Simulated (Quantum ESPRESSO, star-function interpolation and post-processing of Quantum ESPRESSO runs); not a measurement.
# Fermi level below the conduction band edge in n-type cubic SiC at 300 K

The height of a contact barrier or the built-in voltage of a junction on n-type silicon carbide depends on where the Fermi level lies relative to the conduction band edge. For the cubic, zinc-blende crystal, how far can that position be found from the curvature masses of the band edge alone, at a given electron density and temperature? The first attempt below contains an error, which is found and corrected further on.

## From an ellipsoid to a density of states

Energies are counted upward from the band edge. The first approximation is that the band is parabolic there:

$$E=\frac{\hbar^2}{2}\left(\frac{k_1^2}{m_1}+\frac{k_2^2}{m_2}+\frac{k_3^2}{m_3}\right).$$

Set $q_i=k_i\sqrt{m_d/m_i}$ with $m_d=(m_1m_2m_3)^{1/3}$. The ellipsoid becomes a sphere, $E=\hbar^2q^2/2m_d$, and this choice of $m_d$ leaves volumes in $k$ space unchanged. With two spins, the number of states per unit volume of crystal inside radius $q$ is

$$\frac{2}{(2\pi)^3}\,\frac{4\pi q^3}{3}=\frac{q^3}{3\pi^2}.$$

Inserting $q=\sqrt{2m_dE}/\hbar$ and differentiating gives the density of states

$$D(E)=\frac{1}{2\pi^2}\left(\frac{2m_d}{\hbar^2}\right)^{3/2}\sqrt E .$$

## Filling the states

Multiply by the Fermi function and integrate, with $x=E/k_BT$ and $\eta$ the Fermi level in units of $k_BT$, positive inside the band:

$$n=\frac{1}{2\pi^2}\left(\frac{2m_dk_BT}{\hbar^2}\right)^{3/2}\int_0^\infty\frac{\sqrt x\,dx}{1+e^{x-\eta}}=N F_{1/2}(\eta),$$

$$F_{1/2}(\eta)=\frac{2}{\sqrt\pi}\int_0^\infty\frac{\sqrt x\,dx}{1+e^{x-\eta}},\qquad N=2\left(\frac{2\pi m_dk_BT}{h^2}\right)^{3/2}.$$

For $\eta<0$, let $z=e^\eta$ and expand the Fermi function in powers of $ze^{-x}$. Since $\int_0^\infty\sqrt x\,e^{-jx}dx=\sqrt\pi/(2j^{3/2})$, the reduced density $u=n/N$ is

$$u=z-\frac{z^2}{\sqrt8}+\frac{z^3}{3\sqrt3}-\dots$$

The first term alone is Boltzmann statistics, $\eta_B=\ln u$. Inverting the series order by order gives

$$z=u+\frac{u^2}{\sqrt8}+\left(\frac14-\frac{\sqrt3}{9}\right)u^3+\dots$$

and its logarithm is the Joyce–Dixon series

$$\eta=\ln u+\frac{u}{\sqrt8}-\left(\frac{\sqrt3}{9}-\frac{3}{16}\right)u^2+\dots$$

## The first attempt

The masses come from computed bands; the starting structure of one or more of the runs came from the Crystallography Open Database.

| quantity | symbol | value | unit | origin |
| --- | --- | --- | --- | --- |
| temperature | $T$ | 300 | K | chosen condition |
| electron density | $n$ | 3.00×10¹⁸ | cm⁻³ | chosen condition |
| longitudinal mass of the conduction valley at the X point | $m_l$ | 0.671 | m₀ | computed [1] |
| transverse mass (twofold) of the conduction valley at the X point | $m_t$ | 0.223 | m₀ | computed [1] |
| number of equivalent valleys in the zone | $g$ | 3 | – | computed [1] |
| non-parabolicity α of E(1 + αE) = ħ²k²/2m, from the computed band at two small steps from the extremum, mean over the light directions, conduction valley (context) | $\alpha$ | 0.19 | 1/eV | computed [1] |
| fundamental gap, indirect, from the Γ point to the X point (context) | $E_g$ | 1.24 | eV | computed [1] |
| measured gap of the crystal, as context (indirect gap) | $E_g^{exp}$ | 2.4 | eV | measured [2] |

[1] Computed: Quantum ESPRESSO 7.5, DFT PBEsol, scalar-relativistic, plane waves, GBRV ultrasoft pseudopotentials.

[2] Measured: "Insight into the structural, elastic and electronic properties of a new orthorhombic 6O-SiC polytype" (2020, PubMed Central 7200658); literature value; measurement temperature and method not stated.

Constants: $k_B$ = 8.6173×10⁻⁵ eV/K; $h$ = 6.6261×10⁻³⁴ J s; $k_B$ = 1.3806×10⁻²³ J/K; $m_0$ = 9.1094×10⁻³¹ kg; $\hbar$ = 1.0546×10⁻³⁴ J s.

The thermal energy is

$$k_BT=8.6173\times10^{-5}\ \text{eV/K}\times300\ \text{K}=0.02585\ \text{eV}.$$

The valley has one longitudinal and two transverse masses, so

$$m_d=(0.671\times0.223^2)^{1/3}\,m_0=0.322\,m_0.$$

For a free-electron mass, with $10^{-6}$ converting m⁻³ to cm⁻³,

$$N_0=2\left(\frac{2\pi m_0k_BT}{h^2}\right)^{3/2}=2\left(\frac{2.371\times10^{-50}}{(6.6261\times10^{-34})^2}\right)^{3/2}\times10^{-6}=2.509\times10^{19}\ \text{cm}^{-3}.$$

Scaling to the mass of the valley gives

$$N_c=\left(\frac{m_d}{m_0}\right)^{3/2}N_0=0.322^{1.5}\times2.509\times10^{19}=4.584\times10^{18}\ \text{cm}^{-3}.$$

The reduced density is $u=3.00\times10^{18}/(4.584\times10^{18})=0.6545$. The distance of the Fermi level below the edge, $\delta=-\eta k_BT$, becomes

$$\delta=-\left[\ln0.6545+\frac{0.6545}{\sqrt8}-\left(\frac{\sqrt3}{9}-\frac{3}{16}\right)0.6545^2\right]\times25.85\ \text{meV}=5.03\ \text{meV}.$$

## Counting the electrons back

A Fermi level can be checked by refilling the band with it. At this $\eta$, one ellipsoid with $m_d=0.322\,m_0$ holds $3\times10^{18}$ electrons per cm³, as it was made to do. But the crystal has three such valleys at the same energy, and all share one Fermi level. Together they would hold $9\times10^{18}$ cm⁻³, three times the chosen density.

The fault is in $N_c$. The derivation counted the states of one ellipsoid, and the numerical step then used that count for the whole band edge. The zone has six X points on its faces, each with half an ellipsoid inside the zone. Opposite faces differ by a reciprocal lattice vector, so the halves join into $g=3$ whole valleys, each with its own states.

## The corrected values

$$N_c=g\left(\frac{m_d}{m_0}\right)^{3/2}N_0=3\times0.322^{1.5}\times2.509\times10^{19}=1.38\times10^{19}\ \text{cm}^{-3}$$

$$u=\frac{3.00\times10^{18}}{1.38\times10^{19}}=0.2174,\qquad \eta_B=\ln0.2174=-1.526$$

$$\eta=-1.526+0.07686-2.340\times10^{-4}=-1.449$$

$$\delta=1.449\times25.85\ \text{meV}=37.46\ \text{meV}$$

The Fermi level lies in the gap. The degeneracy terms bring it only about 2 meV closer to the band than Boltzmann statistics would. Of the shift caused by the missing valleys, $k_BT\ln3$, about 28 meV, comes from the logarithm; the remaining 4 meV or so arose because the overfilled single valley had a larger degeneracy term.

## How far the number can be trusted

| quantity | this estimate | held against | unit | estimate less reference |
| --- | --- | --- | --- | --- |
| Fermi level from the edge, parabolic valleys | 37.46 | 38 (a) | meV | −0.54 |

(a) Full calculation: star-function interpolation and post-processing of Quantum ESPRESSO runs, DFT PBEsol, scalar-relativistic, plane waves, GBRV ultrasoft pseudopotentials.

The reference is a chemical potential from full-band Boltzmann transport, with the computed bands interpolated and held rigid. It is good to about a meV, so the two values agree.

Non-parabolicity would not change this verdict. In Kane's form, $E(1+\alpha E)=\hbar^2k^2/2m$, the density of states is proportional to $\sqrt{E(1+\alpha E)}\,(1+2\alpha E)$, or $\sqrt E\,(1+\tfrac52\alpha E)$ to first order. The Boltzmann mean of $E$ with weight $\sqrt E$ is $\tfrac32k_BT$, so $N$ grows by the factor $1+\tfrac{15}{4}\alpha k_BT$. With the tabulated $\alpha$ this is about 2%, which moves the Fermi level about half a meV deeper into the gap, too little for this reference to resolve.

The agreement supports the picture of three parabolic valleys, and shows that the curvature masses suffice to place the Fermi level in the computed bands to about a meV. It does not test how well those masses match the real crystal, since both values rest on PBEsol bands. That functional gives a gap of 1.24 eV against a measured 2.4 eV. The gap itself does not enter $\delta$, which is counted from the conduction edge. The masses at X depend on vertical separations between bands there, which are larger than the indirect gap, so they should suffer less than the gap does. If $m_d$ were nevertheless 10% too small, $N_c\propto m_d^{3/2}$ would be about 15% too small, and the true Fermi level would lie roughly 4 meV deeper. The logarithm makes the Fermi level a forgiving quantity.

In a doped crystal, $n$ must be the density of electrons in the band, not that of the donors: a Fermi level this close to the edge is near the range of shallow donor levels, so part of the donors can stay neutral. Band tails and gap narrowing, which blur and shift the edge itself, are absent from both the estimate and the reference.

Measured cost of this study's runs, whether or not they are used above (Quantum ESPRESSO's pw.x, PBEsol, SiC, 2 atoms, cutoff 45 Ry), all on 3 MPI ranks of Intel Xeon at 2.80GHz (Skylake/Cascade Lake), shared host:

| run | k-mesh | dense mesh | wall time |
| --- | --- | --- | --- |
| cell relaxation | 8×8×8 | – | 6.8 s |
| SCF | 8×8×8 | – | 3 s |
| states at fixed density | 16×16×16 | 16×16×16 | 5 s |
| bands at fixed density | – | – | 4.1 s |

Each time is that of one step. Some steps read the files of earlier runs, which need not all be listed here.
